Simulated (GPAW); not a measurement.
**Energy-loss spectra of TiS2 at finite momentum**

Aim: the loss function of TiS2 against energy and momentum transfer, as electron energy-loss or inelastic X-ray scattering sees it. The cell comes from an older database entry, whose edges can differ from later determinations, mostly by under a per cent.

Calculated with GPAW 26.7.0; DFT, PBE, plane-wave PAW (GPAW data sets), scalar-relativistic, RPA, finite momentum transfer.

The database entry behind the starting cell is an old determination (1949), so it need not match the best structure at ambient conditions.

### 1. Starting point

Symmetry: P-3m1, No. 164, trigonal system. Conventional cell: a = 3.412 Å, b = 3.412 Å, c = 5.695 Å, α = 90.00°, β = 90.00°, γ = 120.00°. Nearest to Ti lie 6 S at 2.43 Å. S has 3 Ti at 2.43 Å nearest. Farther neighbours and most contacts between anions are not listed.

As a file:

```
Ti S
1.0
     3.41200    0.00000    0.00000
    -1.70600    2.95488    0.00000
     0.00000    0.00000    5.69500
Ti S
1 2
Direct
  0.00000 0.00000 0.00000
  0.66667 0.33333 0.75000
  0.33333 0.66667 0.25000
```

### 2. Bands for the response

At the fixed density, many empty bands are solved on the mesh of the response, since the spectrum sums over them.

This step: DFT, PBE, plane-wave PAW (GPAW data sets), scalar-relativistic, bands at fixed density (GPAW 26.7.0).

The input, nscf.py:

```python
from ase.dft.bandgap import bandgap
from gpaw import GPAW, FermiDirac

calc = GPAW('gs.gpw').fixed_density(kpts={'size': (12, 12, 6), 'gamma': True}, nbands=61, convergence={'bands': 55},
                                    occupations=FermiDirac(0.05), txt='nscf.txt')
print('gap (eV)', bandgap(calc, output=None)[0])
print('direct gap (eV)', bandgap(calc, direct=True, output=None)[0])
print('top band over the Fermi level (eV)', min(calc.get_eigenvalues(kpt=k)[54] for k in range(len(calc.get_ibz_k_points()))) - calc.get_fermi_level())
calc.write('full.gpw', mode='all')
```

Launch:

```
> OMP_NUM_THREADS=1 python nscf.py
```

Numbers of over 12 decimals in the logs are rounded to 6 here.

Output:

```text
Diagonalizing LCAO Hamiltonian
Converting LCAO to pw mode
convergence criteria:
- Maximum integral of absolute [eigenst]ate change: 4e-08 eV^2 / valence electron
maximum number of iterations: 150

SCF iterations
|iter     |      energy | eigst |  dens |
|iter:   1||             | +3.72 |       |
|iter:   2||             | +2.48 |       |
|iter:   3||             | +1.30 |       |
[...]
|iter:  11||             | -6.67 |       |
|iter:  12||             | -7.21 |       |
|iter:  13||             | -7.71c|       |
SCF steps: 13
  __  _  _
 | _ |_)|_||  |
 |__||  | ||/\| - 26.7.0

Versions:
  Python: 3.12.14
  ASE:    3.29.0
  Numpy:  2.5.5
  Scipy:  1.18.1
  Libxc:  7.0.0

Input parameters:
  mode=PW(ecut=500.0),
  convergence={'bands': 55},
  gpts=array([18, 18, 30]),
  kpts=MonkhorstPack(size=(12, 12, 6), gamma=True),
  maxiter=150,
  nbands=61,
  occupations=Occupations(name='fermi-dirac', width=0.05, fixmagmom=False),
  parallel={},
  xc=XC(name='PBE')

--- standard output ---
gap (eV) 0.0
direct gap (eV) 0.0
top band over the Fermi level (eV) 36.054541
```

Run time: 3.6 min. Hardware: 1 thread of Arm Neoverse V1, shared host; peak memory 0.32 GiB.

### 3. Loss at finite momentum

At finite momentum transfer the loss function −Im 1/ε shows plasmons and single-particle transitions.

This step: DFT, PBE, plane-wave PAW (GPAW data sets), scalar-relativistic, RPA, finite momentum transfer (GPAW 26.7.0).

The input, eels.py:

```python
import numpy as np
from gpaw.response.df import DielectricFunction

df = DielectricFunction('full.gpw', frequencies={'type': 'nonlinear', 'domega0': 0.03, 'omega2': 8},
                        ecut=50,
                        eta=0.15,
                        nbands=55,
                        txt='df.txt')
for i, q_c in enumerate([[0.0833333333, 0.0000000000, 0.0000000000], [0.1666666667, 0.0000000000, 0.0000000000], [0.2500000000, 0.0000000000, 0.0000000000], [0.3333333333, 0.0000000000, 0.0000000000], [0.4166666667, 0.0000000000, 0.0000000000]]):
    df.get_eels_spectrum(xc='RPA', q_c=np.array(q_c), filename=f'eels_{i}.csv')
```

Launch:

```
> OMP_NUM_THREADS=1 python eels.py
```

Output:

```text
Using integrator: PointIntegrator
NonLinearFrequencyDescriptor(from 0.000 to 98.221 eV, 539 points)
Nonperiodic BCs:  [False False False]
Using integrator: PointIntegrator
NonLinearFrequencyDescriptor(from 0.000 to 98.221 eV, 539 points)
Nonperiodic BCs:  [False False False]
Using integrator: PointIntegrator

Calculating chi0 body with:
    Ground state adapter containing:
    Number of spins: 1
    Number of kpoints: 864
    Number of irreducible kpoints: 100
    Number of completely occupied states: 9
    Number of partially occupied states: 14

    Linear response parametrization:
    q_c: [0.0833333333, 0.0, 0.0]
    Number of frequency points: 539
    Planewave cutoff: 50.0
    Number of bands: 55
    Number of planewaves: 39
    Broadening (eta): 0.15

Integrating chi0 body.

Symmetries of q_c:
    Direct symmetries (Uq -> q): 2
    Indirect symmetries (TUq -> q): 0
In total 2 allowed symmetries.

468 groups of equivalent kpoints. 45.833333% reduction.

Integral kind: spectral function
```

It took 5.5 min on 1 thread; peak memory 0.29 GiB.

Read-outs, printed or worked out from the files:

* centre of weight of the strongest loss peak in the window: 22.19 eV

The loss function −Im 1/ε(q,E) has structure finer than the step of the table below, so its rows give means over 2 eV, whole bins alone (the curve runs from 0 to 36 eV). Peaks (eV: height): q = 0.18 Å⁻¹ 22.7: 2.78; q = 0.35 Å⁻¹ 22.6: 2.70; q = 0.53 Å⁻¹ 8.0: 0.541, 22.7: 2.42; q = 0.71 Å⁻¹ 8.1: 0.546, 23.6: 2.07; q = 0.89 Å⁻¹ 8.2: 0.519, 24.7: 1.76.

The momentum lies along (0.87, 0.50, 0.00); shown as far as the bands summed reach, 36 eV; sum at mesh points, not converged in k. Loss function −Im 1/ε(q,E) against energy loss; means over each step:

```
energy loss (eV)  q = 0.18 Å⁻¹  q = 0.35 Å⁻¹  q = 0.53 Å⁻¹  q = 0.71 Å⁻¹  q = 0.89 Å⁻¹
               2        0.0608        0.0449        0.0333        0.0285        0.0242
               4        0.0960        0.0977        0.0945        0.0865        0.0812
               6         0.204         0.203         0.193         0.181         0.170
               8         0.391         0.380         0.372         0.354         0.315
              10         0.276         0.262         0.237         0.220         0.216
              12         0.434         0.395         0.345         0.296         0.261
              14         0.543         0.531         0.493         0.439         0.387
              16         0.903         0.868         0.824         0.761         0.674
              18          1.12          1.09          1.01         0.927         0.802
              20          1.66          1.51          1.30          1.08         0.894
              22          2.42          2.28          2.04          1.74          1.46
              24          1.79          1.85          1.90          1.88          1.68
              26         0.756         0.848         0.993          1.17          1.32
              28         0.388         0.445         0.546         0.683         0.853
              30         0.237         0.261         0.289         0.335         0.415
              32         0.141         0.150         0.166         0.196         0.248
              34         0.132         0.129         0.138         0.154         0.189
```

### 4. Outcome

| Item | Value |
| --- | --- |
| centre of weight of the strongest loss peak in the window (loss at finite momentum, q = 0.18 per Å) | 22.2 eV |

In words: At q = 0.18 Å⁻¹ the loss function has distinct maxima near 7.3 eV and 22.7 eV. Loss at finite momentum: the centre of weight of the main loss peak, taken over the points above half height, moves from 22.2 eV at q = 0.18 Å⁻¹ to 23.8 eV at 0.89 Å⁻¹. Heights and fine structure depend on the k-mesh and the broadening typed. The window ends at 36 eV, and stronger loss can lie above it. 

[Machine, clock and banner lines and Python warnings are left out of the logs.]

[Logs are printed without paths, hosts, clocks, repeated set-up lines and the standing remarks that a program may print on its own settings, such as how far it seeks lower states.]

[Hosts, paths, dates, database ids (printed as entryN), source tags and the programs' standing remarks are cut or masked in the printed files.]
